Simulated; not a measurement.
# Charge state 0 of Cr_B in BP (F-43m)

Wanted: the geometry of Cr_B at charge 0 in BP (F-43m), and the states that it brings. We take a cell of 64 host atoms with 1 B taken out and 1 Cr put in.

Method: plane-wave PAW DFT, HSE06; relaxation and single points of a defect supercell.

In doubt: the hybrid run may have settled on a false gap or state, so the values of those runs are not to be relied on; a hybrid run on one k-point, which bears on gaps, levels and energies.

## Step 1: The starting structure

The cell holds 64 atoms: 31 B, 32 P and 1 Cr. Its edges and angles: a = 9.040 Å, b = 9.040 Å, c = 9.040 Å, α = 90.0°, β = 90.0°, γ = 90.0°. It derives from BP (space group F-43m). Nearest the centre at fractional (0.500, 0.500, 0.500): Cr57 at 0.00 Å, P8 at 1.96 Å, P46 at 1.96 Å, P31 at 1.96 Å, P53 at 1.96 Å, B58 at 3.20 Å, B60 at 3.20 Å, B59 at 3.20 Å.

Known beforehand: the electronic dielectric constant, 9.30, and the static one, 9.45, computed on the host (DFPT, PBEsol, on the LDA cell), and a cell off the functional's own equilibrium shifts the ionic part.

The cell's shortest repeat is 9.0 Å.

The run is spin-polarised, with the moment locked to 3 μB.

## Step 2: Geometry, HSE06

Random displacements of about 0.05 Å break the site symmetry at the start, so that the relaxation can reach a distorted minimum if there is one. Forces are taken at the zone centre alone. The moment is locked at 3 μB to get this spin state; other moments, where tried, are runs of their own.

File q0_M3.relax_smeared/input.yaml:

```yaml
crystal:
  lattice:
    - [9.0403784, 0.0, 0.0]
    - [0.0, 0.0, -9.0403784]
    - [0.0, 9.0403784, 0.0]
  atoms:
    - { symbol: B, position: [0.0, 0.0, 0.0] }
    - { symbol: B, position: [0.0, 0.25, 0.25] }
    - { symbol: B, position: [0.25, 0.0, 0.25] }
    - { symbol: B, position: [0.25, 0.25, 0.0] }
    - { symbol: P, position: [0.125, 0.125, 0.375] }
    - { symbol: P, position: [0.125, 0.375, 0.125] }
    - { symbol: P, position: [0.375, 0.125, 0.125] }
    - { symbol: P, position: [0.375, 0.375, 0.375] }
    - { symbol: B, position: [0.0, 0.0, 0.5] }
    - { symbol: B, position: [0.0, 0.25, 0.75] }
    - { symbol: B, position: [0.25, 0.0, 0.75] }
    - { symbol: B, position: [0.25, 0.25, 0.5] }
    - { symbol: P, position: [0.125, 0.125, 0.875] }
    - { symbol: P, position: [0.125, 0.375, 0.625] }
    - { symbol: P, position: [0.375, 0.125, 0.625] }
    - { symbol: P, position: [0.375, 0.375, 0.875] }
    - { symbol: B, position: [0.0, 0.5, 0.0] }
    - { symbol: B, position: [0.0, 0.75, 0.25] }
    - { symbol: B, position: [0.25, 0.5, 0.25] }
    - { symbol: B, position: [0.25, 0.75, 0.0] }
    - { symbol: P, position: [0.125, 0.625, 0.375] }
    - { symbol: P, position: [0.125, 0.875, 0.125] }
    - { symbol: P, position: [0.375, 0.625, 0.125] }
    - { symbol: P, position: [0.375, 0.875, 0.375] }
    - { symbol: B, position: [0.0, 0.5, 0.5] }
    - { symbol: B, position: [0.0, 0.75, 0.75] }
    - { symbol: B, position: [0.25, 0.5, 0.75] }
    - { symbol: B, position: [0.25, 0.75, 0.5] }
    - { symbol: P, position: [0.125, 0.625, 0.875] }
    - { symbol: P, position: [0.125, 0.875, 0.625] }
    - { symbol: P, position: [0.375, 0.625, 0.625] }
    - { symbol: P, position: [0.375, 0.875, 0.875] }
    - { symbol: B, position: [0.5, 0.0, 0.0] }
    - { symbol: B, position: [0.5, 0.25, 0.25] }
    - { symbol: B, position: [0.75, 0.0, 0.25] }
    - { symbol: B, position: [0.75, 0.25, 0.0] }
    - { symbol: P, position: [0.625, 0.125, 0.375] }
    - { symbol: P, position: [0.625, 0.375, 0.125] }
    - { symbol: P, position: [0.875, 0.125, 0.125] }
    - { symbol: P, position: [0.875, 0.375, 0.375] }
    - { symbol: B, position: [0.5, 0.0, 0.5] }
    - { symbol: B, position: [0.5, 0.25, 0.75] }
    - { symbol: B, position: [0.75, 0.0, 0.75] }
    - { symbol: B, position: [0.75, 0.25, 0.5] }
    - { symbol: P, position: [0.625, 0.125, 0.875] }
    - { symbol: P, position: [0.625, 0.375, 0.625] }
    - { symbol: P, position: [0.875, 0.125, 0.625] }
    - { symbol: P, position: [0.875, 0.375, 0.875] }
    - { symbol: B, position: [0.5, 0.5, 0.0] }
    - { symbol: B, position: [0.5, 0.75, 0.25] }
    - { symbol: B, position: [0.75, 0.5, 0.25] }
    - { symbol: B, position: [0.75, 0.75, 0.0] }
    - { symbol: P, position: [0.625, 0.625, 0.375] }
    - { symbol: P, position: [0.625, 0.875, 0.125] }
    - { symbol: P, position: [0.875, 0.625, 0.125] }
    - { symbol: P, position: [0.875, 0.875, 0.375] }
    - { symbol: Cr, position: [0.5, 0.5, 0.5], spin: 3.0 }
    - { symbol: B, position: [0.5, 0.75, 0.75] }
    - { symbol: B, position: [0.75, 0.5, 0.75] }
    - { symbol: B, position: [0.75, 0.75, 0.5] }
    - { symbol: P, position: [0.625, 0.625, 0.875] }
    - { symbol: P, position: [0.625, 0.875, 0.625] }
    - { symbol: P, position: [0.875, 0.625, 0.625] }
    - { symbol: P, position: [0.875, 0.875, 0.875] }
  host:
    repeats: [2, 2, 2]
    atoms:
      - { symbol: B, position: [0.0, 0.0, 0.0] }
      - { symbol: B, position: [0.0, 0.5, 0.5] }
      # ... 6 more atoms of the perfect host
basis:
  ecutwfc: 420
  xc_grid: 2
hamiltonian:
  xc: hse06
kpoints:
  mp_grid: { grid: [1, 1, 1] }
magnetization:
  spin_polarized: true
  initial_magnetization: 3
  spin_locking: { lock_magnetization: hard }
scf:
  occupations: { method: fermi_dirac, width: 0.01 }
  max_iter: 80
output:
  forces: true
  charged_corrections:
    epsilon: 9.3
    static_epsilon: 9.45
    defect_position: [0.5, 0.5, 0.5]
relax:
  f_tol: 0.01
  max_steps: 80
  random_displacement: { amplitude: 0.05, seed: 5430 }
checkpoint:
  write: "../q0_M3.relax_smeared.run"
  compress: false
  write_wavefunctions: true
  write_every: 100000
```

Started as:

```
dft run input.yaml --threads 4 --pin off --max-ram 11304MiB --backend cpu --events-out ev --progress --plain --runs-dir out
```

Numbers of over 12 decimals in the logs are rounded to 6 here.

Output:

```text
[... repeated set-up lines and file paths are left out, and long positions are rounded to six places ...]
exact exchange: scf.exx.singularity resolves to wigner_seitz, which cuts the screened interaction at the faces of the exchange supercell's Wigner-Seitz cell, so that each pair interacts once, at the shortest of its separations (the periodic images that this [...]
Engine: dft, aarch64-unknown-linux-gnu
Pseudopotentials: kind: paw
Pseudopotential: B, paw, valence charge 3, recommended cutoff 420 eV (normal), B.paw
Pseudopotential: P, paw, valence charge 5, recommended cutoff 420 eV (normal), P.paw
Pseudopotential: Cr, paw, valence charge 14, recommended cutoff 420 eV (normal), Cr.paw
Functional definition: HSE06
  parameter a = 0.25
  parameter omega = 0.11/bohr
  exchange = pbe_x - a*pbe_x_sr(omega) + a*exact_x_sr(omega)
  correlation = pbe_c
Crystal: 64 atoms, lattice volume = 738.856 Å³
Basis set: ecut = 420 eV, 14411 PW (Γ), exchange–correlation on 128×128×128 points (8 copies of the dense FFT grid, shifted against one another)
Bands: 199, of which v1, the nominal top of the filled ones, is band 134 counted from 1 (133 counted from 0)
Symmetry: 1 space group operations
k-points: 1
Non-local potential: B, projectors of the file, l = 0: 2, l = 1: 2, l = 2: 1
Non-local potential: P, projectors of the file, l = 0: 2, l = 1: 2, l = 2: 2
Non-local potential: Cr, projectors of the file, l = 0: 3, l = 1: 2, l = 2: 3, l = 3: 1
PAW form: soft (Blöchl's): semilocal exchange-correlation on the pseudo side does not see the compensation charge
PAW frozen core: B, regenerated for the run's functional, and the local potential with it (the file was generated under x = pbe(κ = 0.804, μ = 0.219515), c = pbe(β = 0.066725))
PAW frozen core: P, regenerated for the run's functional, and the local potential with it (the file was generated under x = pbe(κ = 0.804, μ = 0.219515), c = pbe(β = 0.066725))
PAW frozen core: Cr, regenerated for the run's functional, and the local potential with it (the file was generated under x = pbe(κ = 0.804, μ = 0.219515), c = pbe(β = 0.066725))
PAW one-centre angular grid: B, 110 points (default); XC on 64 Gauss nodes
PAW one-centre angular grid: P, 110 points (default); XC on 64 Gauss nodes
PAW one-centre angular grid: Cr, 590 points (default); XC on 64 Gauss nodes
Initial density: superposition of atomic densities (chi_scale 0.1, normalization cell, long waves kept (reshape's long-wave potential 0.17 eV rms))
Starting moments: Σ|m| = 3 μB on 1 of 64 sites
Initial wavefunctions: pseudopotential atomic-orbital guess
Functional: x = pbe(κ = 0.804, μ = 0.219515), c = pbe(β = 0.066725), warm-up for x = pbe(κ = 0.804, μ = 0.219515) + 0.25 (exact − pbe) at short range (hse, ω = 0.207870 Å⁻¹), c = pbe(β = 0.066725); [...]
iter 1 solved again at ethr=4.22e-2 eV; its pass at ethr=1.00e-1 eV (dr2=1.13e2 eV) is discarded
SCF iter   1: F=—  HF=-32430.839978 eV  |F-HF|=—  |Δ(HF+E_count)|=         —  Δρ=6.25e-2 (↑4.70e-2 ↓6.25e-2)  dr2=1.13e2  dr2_m=3.60e0  M=3.000 μB ∫|m|=3.231 μB  β_m=0.30  ethr=4.22e-2  ⟨swp⟩=2.0  Hψ=2318  notcnv=0
preconditioner: auto → none  [insulator: Δε(μ)=0.066 eV  Ē_g=10.802 eV  σ=0.010 eV  W_gap=0.93  n_scr=146 (ndim 8)  ℏωp=22.0 eV  f_vac=0.000  D(μ)=13.04/eV (n_scr^D=80)]
SCF iter   2: F=—  HF=-32439.310848 eV  |F-HF|=—  |Δ(HF+E_count)|=    8.47e0  Δρ=8.66e-2 (↑8.66e-2 ↓3.65e-2)  dr2=2.77e2  dr2_m=5.86e0  M=3.000 μB ∫|m|=3.021 μB  β_m=0.17  ethr=4.22e-2  ⟨swp⟩=7.0  Hψ=1012  notcnv=0  defer=1  recentre
SCF iter   3: F=—  HF=-32417.277333 eV  |F-HF|=—  |Δ(HF+E_count)|=    2.20e1  Δρ=5.17e-2 (↑3.05e-2 ↓5.17e-2)  dr2=8.43e1  dr2_m=2.23e0  M=3.000 μB ∫|m|=3.130 μB  β_m=0.11  ethr=4.22e-2  ⟨swp⟩=5.0  Hψ=1142  notcnv=0
SCF iter   4: F=—  HF=-32408.660680 eV  |F-HF|=—  |Δ(HF+E_count)|=    8.62e0  Δρ=3.04e-2 (↑3.04e-2 ↓1.99e-2)  dr2=1.84e1  dr2_m=7.07e-1  M=3.000 μB ∫|m|=3.092 μB  β_m=0.19  ethr=3.16e-2  ⟨swp⟩=5.0  Hψ=843  notcnv=0
SCF iter   5: F=—  HF=-32406.733181 eV  |F-HF|=—  |Δ(HF+E_count)|=    1.93e0  Δρ=2.89e-2 (↑1.16e-2 ↓2.89e-2)  dr2=2.23e1  dr2_m=6.68e-1  M=3.000 μB ∫|m|=3.105 μB  β_m=0.18  ethr=6.89e-3  ⟨swp⟩=4.5  Hψ=930  notcnv=0
SCF iter   6: F=—  HF=-32406.132558 eV  |F-HF|=—  |Δ(HF+E_count)|=   6.01e-1  Δρ=8.66e-3 (↑7.65e-3 ↓8.66e-3)  dr2=1.93e0  dr2_m=4.12e-2  M=3.000 μB ∫|m|=3.090 μB  β_m=0.21  ethr=6.89e-3  ⟨swp⟩=2.0  Hψ=796  notcnv=0
SCF iter   7: F=—  HF=-32406.051110 eV  |F-HF|=—  |Δ(HF+E_count)|=   8.14e-2  Δρ=5.83e-3 (↑5.83e-3 ↓5.58e-3)  dr2=9.52e-1  dr2_m=2.95e-2  M=3.000 μB ∫|m|=3.110 μB  β_m=0.32  ethr=7.23e-4  ⟨swp⟩=8.0  Hψ=857  notcnv=0  defer=2
SCF iter   8: F=—  HF=-32406.037802 eV  |F-HF|=—  |Δ(HF+E_count)|=   1.33e-2  Δρ=2.33e-3 (↑1.43e-3 ↓2.33e-3)  dr2=1.35e-1  dr2_m=1.08e-2  M=3.000 μB ∫|m|=3.151 μB  β_m=0.31  ethr=3.56e-4  ⟨swp⟩=6.0  Hψ=857  notcnv=0  defer=1
SCF iter   9: F=—  HF=-32406.041853 eV  |F-HF|=—  |Δ(HF+E_count)|=   4.05e-3  Δρ=1.67e-3 (↑6.40e-4 ↓1.67e-3)  dr2=4.39e-2  dr2_m=5.76e-3  M=3.000 μB ∫|m|=3.163 μB  β_m=0.32  ethr=5.07e-5  ⟨swp⟩=6.5  Hψ=1000  notcnv=0  defer=4
SCF iter  10: F=—  HF=-32406.047668 eV  |F-HF|=—  |Δ(HF+E_count)|=   5.81e-3  Δρ=1.04e-3 (↑4.22e-4 ↓1.04e-3)  dr2=8.36e-3  dr2_m=2.89e-3  M=3.000 μB ∫|m|=3.177 μB  β_m=0.34  ethr=1.64e-5  ⟨swp⟩=7.0  Hψ=977  notcnv=0  defer=4
SCF iter  11: F=—  HF=-32406.050890 eV  |F-HF|=—  |Δ(HF+E_count)|=   3.22e-3  Δρ=8.25e-4 (↑2.87e-4 ↓8.25e-4)  dr2=8.72e-3  dr2_m=1.58e-3  M=3.000 μB ∫|m|=3.189 μB  β_m=0.39  ethr=3.13e-6  ⟨swp⟩=6.5  Hψ=957  notcnv=0  defer=3
SCF iter  12: F=—  HF=-32406.052446 eV  |F-HF|=—  |Δ(HF+E_count)|=   1.56e-3  Δρ=5.98e-4 (↑1.63e-4 ↓5.98e-4)  dr2=6.68e-3  dr2_m=7.53e-4  M=3.000 μB ∫|m|=3.197 μB  β_m=0.36  ethr=3.13e-6  ⟨swp⟩=7.5  Hψ=800  notcnv=0  defer=1
SCF iter  13: F=—  HF=-32406.052704 eV  |F-HF|=—  |Δ(HF+E_count)|=   2.58e-4  Δρ=4.14e-4 (↑1.82e-4 ↓4.14e-4)  dr2=1.79e-3  dr2_m=4.85e-4  M=3.000 μB ∫|m|=3.205 μB  β_m=0.43  ethr=2.50e-6  ⟨swp⟩=5.5  Hψ=762  notcnv=0  defer=1
SCF iter  14: F=—  HF=-32406.053203 eV  |F-HF|=—  |Δ(HF+E_count)|=   4.99e-4  Δρ=2.36e-4 (↑2.36e-4 ↓8.66e-5)  dr2=1.02e-3  dr2_m=9.46e-5  M=3.000 μB ∫|m|=3.221 μB  β_m=0.40  ethr=6.71e-7  ⟨swp⟩=4.0  Hψ=883  notcnv=0
iter 15 solved again at ethr=1.81e-8 eV; its pass at ethr=3.82e-7 eV (dr2=4.83e-5 eV) is discarded
SCF iter  15: F=—  HF=-32406.053145 eV  |F-HF|=—  |Δ(HF+E_count)|=   5.81e-5  Δρ=8.27e-5 (↑8.27e-5 ↓7.10e-5)  dr2=5.28e-5  dr2_m=3.28e-5  M=3.000 μB ∫|m|=3.221 μB  β_m=0.43  ethr=1.81e-8  ⟨swp⟩=3.0  Hψ=1406  notcnv=0
[...]
relax step   4: F+E_penalty+E_count = -32431.36010148 eV  Δ(F+E_penalty+E_count) = -1.533e-1 eV  max|allowed force component| = 2.524e-1 eV/Å  Δτ_max = 0.0871 Å  (15 SCF iters, dr2 threshold 7.93e-5 eV, accepted)
relax step   5: F+E_penalty+E_count = -32431.37443770 eV  Δ(F+E_penalty+E_count) = -1.434e-2 eV  max|allowed force component| = 2.075e-1 eV/Å  Δτ_max = 0.0221 Å  (18 SCF iters, dr2 threshold 5.66e-6 eV, accepted)
relax step   6: F+E_penalty+E_count = -32431.39197159 eV  Δ(F+E_penalty+E_count) = -1.753e-2 eV  max|allowed force component| = 1.089e-1 eV/Å  Δτ_max = 0.0634 Å  (20 SCF iters, dr2 threshold 3.83e-6 eV, accepted)
relax step   7: F+E_penalty+E_count = -32431.40144389 eV  Δ(F+E_penalty+E_count) = -9.472e-3 eV  max|allowed force component| = 1.134e-1 eV/Å  Δτ_max = 0.0382 Å  (20 SCF iters, dr2 threshold 3.27e-6 eV, accepted)
relax step   8: F+E_penalty+E_count = -32431.40833919 eV  Δ(F+E_penalty+E_count) = -6.895e-3 eV  max|allowed force component| = 3.811e-2 eV/Å  Δτ_max = 0.0299 Å  (18 SCF iters, dr2 threshold 3.54e-6 eV, accepted)
relax step   9: F+E_penalty+E_count = -32431.40905178 eV  Δ(F+E_penalty+E_count) = -7.126e-4 eV  max|allowed force component| = 2.454e-2 eV/Å  Δτ_max = 0.0137 Å  (20 SCF iters, dr2 threshold 1.64e-7 eV, accepted)
relax step  10: F+E_penalty+E_count = -32431.40919824 eV  Δ(F+E_penalty+E_count) = -1.465e-4 eV  max|allowed force component| = 1.902e-2 eV/Å  Δτ_max = 0.0053 Å  (18 SCF iters, accepted)
relax step  11: F+E_penalty+E_count = -32431.40922965 eV  Δ(F+E_penalty+E_count) = -3.140e-5 eV  max|allowed force component| = 1.218e-3 eV/Å  Δτ_max = 0.0012 Å  (16 SCF iters, dr2 threshold 1.50e-7 eV, accepted)
iter 1 solved again at ethr=1.00e-12 eV; its pass at ethr=1.00e-1 eV (dr2=4.86e-10 eV) is discarded
SCF iter   1: F=—  HF=-32431.409230 eV  |F-HF|=—  |Δ(HF+E_count)|=         —  Δρ=9.45e-8 (↑9.45e-8 ↓9.02e-8)  dr2=6.10e-10  dr2_m=3.33e-11  M=3.000 μB ∫|m|=3.949 μB  β_m=0.30  ethr=7.33e-12 (applied; sched 1.00e-12)  ⟨swp⟩=11.5  Hψ=1382  notcnv=0
SCF iter   2: F=-32431.409230 eV  HF=-32431.409230 eV  |F-HF|=2.18e-11  |Δ(HF+E_count)|=  1.53e-10  Δρ=6.72e-8 (↑4.81e-8 ↓6.72e-8)  dr2=5.28e-11  dr2_m=2.04e-11  M=3.000 μB ∫|m|=3.949 μB  ethr=5.03e-12 (applied; sched 1.00e-12)  ⟨swp⟩=2.0  Hψ=665  notcnv=0
SCF 37 converged in 2 iterations: F = -32431.409230 eV  dr2 = 5.28e-11
hybrid outer 1: dexx = +1.516e-11 eV, tail = 1.73e-10 eV
SCF iter   1: F=—  HF=-32431.409230 eV  |F-HF|=—  |Δ(HF+E_count)|=         —  Δρ=7.55e-8 (↑4.90e-8 ↓7.55e-8)  dr2=1.07e-10  dr2_m=2.24e-11  M=3.000 μB ∫|m|=3.949 μB  β_m=0.30  ethr=7.01e-12 (applied; sched 1.00e-12)  ⟨swp⟩=11.5  Hψ=937  notcnv=0
SCF iter   2: F=-32431.409230 eV  HF=-32431.409230 eV  |F-HF|=6.55e-11  |Δ(HF+E_count)|=  3.64e-12  Δρ=9.33e-8 (↑9.33e-8 ↓2.72e-8)  dr2=8.36e-11  dr2_m=2.28e-11  M=3.000 μB ∫|m|=3.949 μB  ethr=5.03e-12 (applied; sched 1.00e-12)  ⟨swp⟩=2.0  Hψ=665  notcnv=0
SCF 38 converged in 2 iterations: F = -32431.409230 eV  dr2 = 8.36e-11
  Residual-converged pass: ⟨swp⟩=3.0  Hψ=598  notcnv=0  max |occ|·‖R‖ = 1.7e-7 eV (tolerance 1.8e-7 eV)  dr2=8.91e-11  dr2_m=2.35e-11  dr2_onsite=2.12e-11  max |Δocc| = 0.0e0
hybrid outer 2: dexx = +1.026e-11 eV, tail = 2.54e-10 eV, Δε = 1.27e-5 eV (about 5.12e-5 eV left of the loop's levels), ΔF = 6.78e-6 eV/Å (tail 9.99e-4)
this state was not tested for a lower state beside it, because the functional holds exact exchange (a hybrid, or Hartree-Fock), whose exchange loop this test does not read (fock_operator); [...]
relax step  12: F+E_penalty+E_count = -32431.40922965 eV  Δ(F+E_penalty+E_count) = -1.492e-10 eV  max|allowed force component| = 1.211e-3 eV/Å  Δτ_max = 0.0000 Å  (4 SCF iters, accepted)
hybrid SCF converged: 2 outer / 4 inner (+0 warm-up), last move |dexx| = 1.03e-11 eV, tail = 2.54e-10 eV
Magnetization: 3.0000 μB (135.0000 up, 132.0000 down)
Absolute magnetization: 3.9584 μB (∫|ρ↑−ρ↓|, with the PAW one-centre terms)
Spin contamination: 0.1989 ħ² per cell (⟨S²⟩ above its minimum at these occupations)
Per-site moments (μB) at R_I (Å): [(1.2032199800866321e-5, 0.807953), (-0.000256203, 0.806163), (2.7316330694558384e-5, 0.806260), [... 61 left out ...]
Free energy (F): -32431.409230 eV
Harris-Foulkes:  -32431.409230 eV  (|F-HF|=6.55e-11)
Internal energy: -32431.409230 eV  (E = F + TS)
E sigma→0 (E₀):  -32431.409230 eV
Fermi energy:    10.615604 (↑ 10.687255, ↓ 10.186851) eV
--- Per-component energies (eV) ---
  E_band       = 212.064883
  E_kinetic    = 4242.930889
  E_local      = -4499.338784  (includes V_loc(G=0)·N_el)
  E_nonlocal   = 1493.860069
  E_hartree    = 1617.315214
  E_xc         = -2574.983008
  E_vxc        = -2734.725901  (∫ρ·V_xc dr)
  E_exx        = -494.028325  (= α·E_x^exact, valence–valence)
  E_paw        = -21964.908616  (= ΣΔE_a)
  E_vpaw       = -537.235032  (= ΣTr[D̂ρ^β])
  E_aug_tail   = 0.000387  (compensation charges beyond the density's cutoff)
  E_ewald      = -10249.255710
  E_core_change = -3.001346  (= ΣΔE_core)
  E_smearing   = -0.000000  (= −TS)
  E_closure    = 0.000000  (closes the sum)
  Σ components = -32431.409230   (vs F -32431.409230, Δ=0.00e0)
--- Forces (eV/Å), atoms counted from 1 ---
  atom   1  B      0.00010283     0.00005696     0.00010648
  atom   2  B     -0.00029959     0.00012873    -0.00008829
  [... 5 atoms left out ...]
  atom   8  P      0.00007274     0.00011022    -0.00029905
  [... 3 atoms left out ...]
  atom  12  B     -0.00019743    -0.00038002    -0.00042503
  [... 6 atoms left out ...]
  atom  19  B     -0.00037219     0.00047566     0.00049981
  [... 7 atoms left out ...]
  atom  27  B     -0.00017535    -0.00004851    -0.00052429
  [... 3 atoms left out ...]
  atom  31  P     -0.00028467     0.00010129     0.00031880
  [... 10 atoms left out ...]
  atom  42  B      0.00020935    -0.00031198    -0.00082945
  [... 1 atom left out ...]
  atom  44  B      0.00040129    -0.00062322     0.00034335
  [... 1 atom left out ...]
  atom  46  P     -0.00032749    -0.00093286    -0.00019578
  [... 6 atoms left out ...]
  atom  53  P     -0.00057026     0.00047040     0.00121129
  [... 3 atoms left out ...]
  atom  57  Cr     0.00021052     0.00019991    -0.00022532
  [... 7 atoms left out ...]
  max |Σ_I F_I| component: 1.26e-6 eV/Å
--- Band table (eV) ---
  k-point 0 ↑: bands = ["-67.7700", "-37.7682", "-37.7682", "-37.6357", [... 172 left out ...] "15.3779", "15.3780", "15.3952", "15.4523"]
  k-point 0 ↓: bands = ["-64.4132", "-34.1361", "-34.1359", "-33.9860", [... 172 left out ...] "15.4675", "15.4676", "15.5741", "15.5742"]
  guard bands above this table: 19 of the run's 199 bands. The solve was not asked for them (output.publish_guard_bands: true or output.eigenvalues: true publishes all)
--- Relaxed structure (12 steps of the walk, 12 accepted, 0 SCFs on fresh bases) ---
  F+E_penalty+E_count = -32431.40922965 eV   max|allowed force component| = 1.211e-3 eV/Å
  atoms:
    - { symbol: B, position: [0.000511, -0.001027, -0.000942] }
    - { symbol: B, position: [0.000628, 0.249034, 0.249120] }
    [... 5 atoms left out ...]
    - { symbol: P, position: [0.367912, 0.362481, 0.362565] }
    [... 3 atoms left out ...]
    - { symbol: B, position: [0.248466, 0.246806, 0.499270] }
    [... 6 atoms left out ...]
    - { symbol: B, position: [0.248465, 0.499186, 0.246889] }
    [... 7 atoms left out ...]
    - { symbol: B, position: [0.243212, 0.496705, 0.756361] }
    [... 3 atoms left out ...]
    - { symbol: P, position: [0.343970, 0.655523, 0.655606] }
    [... 10 atoms left out ...]
    - { symbol: B, position: [0.500299, 0.246798, 0.751115] }
    [... 1 atom left out ...]
    - { symbol: B, position: [0.753535, 0.245946, 0.498297] }
    [... 1 atom left out ...]
    - { symbol: P, position: [0.636994, 0.362482, 0.631670] }
    [... 6 atoms left out ...]
    - { symbol: P, position: [0.636998, 0.631586, 0.362560] }
    [... 3 atoms left out ...]
    - { symbol: Cr, position: [0.484223, 0.515261, 0.515339] }
    [... 7 atoms left out ...]
```

Wall time 29 min (4 threads of Arm Neoverse V1, shared host); peak memory 2.2 GiB.

[end of part 1 of 2]

[Logs are printed without paths, hosts, clocks, repeated set-up lines and the standing remarks that a program may print on its own settings, such as how far it seeks lower states.]

[Hosts, paths, dates, database ids (printed as entryN), source tags and the programs' standing remarks are cut or masked in the printed files.]

[A defect's name tells the site on which it was built; relaxed atoms can leave that site.]

[For some hosts the program warned that the k-mesh of the response run may be too coarse for force constants and the static dielectric constant; such warnings are not shown here.]
